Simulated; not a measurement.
# Charge state +2 of Mg_i (void) in SrO (Fm-3m), part 2 of 2

Wanted: the geometry of Mg_i (void) at charge +2 in SrO (Fm-3m), and the states that it brings. We take a cell of 54 host atoms with 1 Mg put in.

Plane-wave PAW DFT, r2SCAN; relaxation and single points of a defect supercell at fixed charge in a uniform background.

So far: Set-up; Relaxing the atoms, r2SCAN.

## 3. Levels and charges at this geometry

Level of this step: plane-wave PAW DFT, r2SCAN; single point of a charged defect supercell on the structure relaxed with r2SCAN; PAW set soft_1.

The relaxed structure is kept and the sampling changed to a 2×2×2 shifted mesh. This run also reports how far each state near the gap is spread.

The sampling is now a 2×2×2 shifted mesh.

The input, qp2.point/input.yaml:

```yaml
crystal:
  checkpoint: "../qp2.relax.run"
  host: checkpoint
total_charge: 2
basis:
  ecutwfc: 500
  xc_grid: 2
hamiltonian:
  xc: r2scan
  pseudopotentials: { kind: paw, paw: { folder: soft_1 } }
kpoints:
  mp_grid: { grid: [2, 2, 2], shift: [0.5, 0.5, 0.5] }
scf:
  occupations: { method: fermi_dirac, width: 0.01 }
  max_iter: 100
output:
  forces: true
  eigenvalues: true
  charged_corrections:
    epsilon: 3.86
    static_epsilon: 21.43
    defect_position: [0.25, 0.25, 0.916667]
  eigenstates: { localisation: true }
  populations: true
checkpoint:
  read: "../qp2.relax.run"
  write: "../qp2.point.run"
  compress: false
  write_wavefunctions: false
  write_every: 100000
```

Launch:

```bash
dft run input.yaml --threads 4 --pin off --max-ram 15073MiB --backend cpu --events-out ev --progress --plain --runs-dir out
```

Numbers of over 12 decimals in the logs are rounded to 6 here.

What it wrote:

```text
[...]
crystal.checkpoint: the structure is that of <dir>, a `relax` run, at its step 5: its result, under r2scan at a charge of 2 e; 55 atoms read, 0 with a starting moment; crystal.structure_sha256 for this input is
[...]
Crystal: 55 atoms, lattice volume = 927.516 Å³
Basis set: ecut = 500 eV, 23505 PW (Γ), exchange–correlation on 160×160×160 points (8 copies of the dense FFT grid, shifted against one another)
Bands: 275, of which v1, the nominal top of the filled ones, is band 220 counted from 1 (219 counted from 0)
Symmetry: 1 space group operations
[...]
k-points: 4 of 8 (time reversal used)
[...]
SCF iter   1: F=—  HF=-113375.503604 eV  |F-HF|=—  |Δ(HF+E_count)|=         —  Δρ=4.84e-4  dr2=2.29e-3  dr2_τ=1.20e-4  ethr=2.38e-7  ⟨swp⟩=16.0  Hψ=11307  notcnv=0
eigensolver tolerance schedule calibrated: the retry pair's looser diagonalisation under-reported the residual by θ = 0.54 (0.13/decade); [...]
[...]
SCF iter   2: F=—  HF=-113375.503141 eV  |F-HF|=—  |Δ(HF+E_count)|=   4.63e-4  Δρ=2.37e-4  dr2=2.45e-4  dr2_τ=9.07e-5  ethr=2.38e-7  ⟨swp⟩=2.0  Hψ=2024  notcnv=0  defer=5
[...]
SCF iter   6: F=-113375.504850 eV  HF=-113375.504850 eV  |F-HF|=1.12e-9  |Δ(HF+E_count)|=   8.47e-8  Δρ=1.91e-6  dr2=2.00e-8  dr2_τ=4.27e-9  ethr=1.30e-11  ⟨swp⟩=12.5  Hψ=7486  notcnv=0
SCF 1 converged in 6 iterations: F = -113375.504850 eV  dr2 = 2.00e-8
[...]
SCF converged after 6 iterations
Free energy (F): -113375.504850 eV
[...]
Internal energy: -113375.504850 eV  (E = F + TS)
E sigma→0 (E₀):  -113375.504850 eV
Fermi energy:    9.682387 eV
[...]
--- Forces (eV/Å), atoms counted from 1 ---
  atom   1  Sr    -0.01557149    -0.01981294     0.01678329
  atom   2  O     -0.00168785    -0.00187062    -0.00925639
  [... 2 atoms left out ...]
  atom   5  Sr     0.01958583     0.01564332     0.01938541
  [... 2 atoms left out ...]
  atom   8  O      0.00873761    -0.01020970    -0.01317094
  atom   9  Sr     0.01592050     0.01020964    -0.00972525
  [... 1 atom left out ...]
  atom  11  Sr    -0.01628332     0.01563795    -0.02042689
  [... 8 atoms left out ...]
  atom  20  O     -0.01136514     0.00699941    -0.01530866
  [... 2 atoms left out ...]
  atom  23  Sr     0.02219684    -0.01919097    -0.01297609
  [... 2 atoms left out ...]
  atom  26  O      0.00935905     0.01071090     0.00977269
  [... 3 atoms left out ...]
  atom  30  O     -0.01097807    -0.01100023     0.00948536
  [... 24 atoms left out ...]
  atom  55  Mg    -0.00031218     0.00863745    -0.00212396
  max |Σ_I F_I| component: 8.14e-3 eV/Å
--- Charged-cell corrections in eV (Makov–Payne, q = +2.000 e, ε = 3.860 of the electrons, 21.430 with the ions) ---
[...]
E_corr1          = +2.209667  (monopole, q²α_M/2εL)
  F Makov-Payne    = n/a  (the rows are of the electrons' constant alone; dft place-levels tells what screens the charge)
[...]
--- Band table (eV) ---
[...]
[... further k-points left out ...]
--- Löwdin populations: 55 sites ---
  site symbol       q [e]
     0     Sr      8.3020
     1      O      7.3740
  [... 2 atoms left out ...]
     4     Sr      8.3017
  [... 2 atoms left out ...]
     7      O      7.3751
     8     Sr      8.3262
  [... 1 atom left out ...]
    10     Sr      8.3017
  [... 8 atoms left out ...]
    19      O      7.3750
  [... 2 atoms left out ...]
    22     Sr      8.3018
  [... 2 atoms left out ...]
    25      O      7.3750
  [... 3 atoms left out ...]
    29      O      7.3751
  [... 24 atoms left out ...]
    54     Mg      8.4825
  spilling = 0.017662 (of n_electrons = 440.000000)
```

Run time: 2.2 min. Hardware: 4 threads of Arm Neoverse V1, shared host; peak memory 5.7 GiB; 8.5 min of CPU time.

Under r2SCAN at a 2×2×2 shifted mesh the largest force component on this structure is 0.02 eV/Å.

States next to the filling edge at the first k-point, on the run's own zero (eigenstates.tsv). The participation number counts the atoms that a state is spread over, of 55; bands count from 0.

| spin | band | energy (eV) | occupation | participation | largest share on | share |
| --- | --- | --- | --- | --- | --- | --- |
| both | 214 | 7.491 | 2.00 | 22.8 | O32 | 0.08 |
| both | 215 | 7.502 | 2.00 | 17.9 | O54 | 0.12 |
| both | 216 | 7.503 | 2.00 | 18.0 | O40 | 0.14 |
| both | 217 | 7.549 | 2.00 | 10.4 | O6 | 0.23 |
| both | 218 | 7.618 | 2.00 | 10.6 | O6 | 0.21 |
| both | 219 | 7.618 | 2.00 | 10.5 | O6 | 0.21 |
| both | 220 | 11.961 | 0.00 | 47.5 | Sr53 | 0.04 |
| both | 221 | 11.961 | 0.00 | 47.6 | Sr1 | 0.04 |
| both | 222 | 12.013 | 0.00 | 46.5 | Sr17 | 0.04 |
| both | 223 | 12.425 | 0.00 | 48.5 | Sr5 | 0.03 |
| both | 224 | 12.444 | 0.00 | 47.4 | Sr11 | 0.04 |

Under r2SCAN at the first k-point of a 2×2×2 shifted mesh, the highest filled state is spread over 11 of 55 atoms, and the lowest empty one, 4.34 eV above it, is spread over 48 of 55 atoms.

Valence electrons by atom (Löwdin), nearest atoms first, with the excess over far atoms of the same element, which can also hold differences between inequivalent host sites (the log counts sites from 0):

| atom | distance from the centre (Å) | electrons | excess |
| --- | --- | --- | --- |
| Mg55 | 0.01 | 8.482 | - |
| O30 | 1.97 | 7.375 | 0.006 |
| O8 | 1.97 | 7.375 | 0.006 |
| O20 | 1.98 | 7.375 | 0.006 |
| O26 | 1.98 | 7.375 | 0.006 |
| Sr5 | 2.60 | 8.302 | -0.025 |
| Sr11 | 2.60 | 8.302 | -0.025 |
| Sr23 | 2.61 | 8.302 | -0.025 |

From the caveats of place-levels on the r2SCAN run of this state at a 2×2×2 shifted mesh, each cut to its opening words:

- charge +2: how wide its charge is, is not read beside other atoms or cores, and a band state would take no correction
- charge +2: its alignment with the host at atomic sites is doubtful: the mean over the far sites moves by -0.0756 eV from their farther parts to their nearer, more than [...]
- charge +2: its displacements don't fall off away from the defect: farther atoms stand 0.027 Å off the host's places

## 4. Outcome

```json
{
  "charge": "+2",
  "total moment": "none, the run has no spin polarisation",
  "energy gained in the first finished relaxation of this state as set up": "6.80 eV, from the start as set up",
  "largest displacement from the places given at the start": "0.37 Å",
  "neighbours of Mg55": "O 1.97, O 1.97, O 1.97, O 1.98, Sr 2.60, Sr 2.60, Sr 2.61, Sr 2.61 Å",
  "highest filled state at the first k-point": "spread over 11 of 55 atoms",
  "lowest empty state at the first k-point": "4.34 eV above it, spread over 48 of 55 atoms"
}
```

What this shows: At charge +2 the cell relaxes by 6.80 eV from its start (a figure that depends in part on that start) in its first finished relaxation; after the last one (r2SCAN) atoms stand up to 0.37 Å from the places given at the start; at the first k-point the highest filled state is spread over 11 of 55 atoms and the lowest empty one lies 4.34 eV above it. place-levels (r2SCAN) holds charge +2 at 0 μB, and puts (+2/+1) at 3.77 eV above the valence top, with a gap of 3.80 eV. The energy fell by 6.802 eV from the randomly displaced start; against the sites as typed, Sr11 ends farthest off, by 0.37 Å, once the mean shift is taken out. Against a neutral run at the same places, place-levels reads the difference in charge as wide (3.88 Å where it is widest against the cell, wide from 1.55 Å); the carrier so read can be that of either run. Limits: r2SCAN makes the gap too small and tends to spread out bound carriers.

[Logs are printed without paths, hosts, clocks, repeated set-up lines and the standing remarks that a program may print on its own settings, such as how far it seeks lower states.]

[Hosts, paths, dates, database ids (printed as entryN), source tags and the programs' standing remarks are cut or masked in the printed files.]

[A defect's name tells the site on which it was built; relaxed atoms can leave that site.]

[For some hosts the program warned that the k-mesh of the response run may be too coarse for force constants and the static dielectric constant; such warnings are not shown here.]
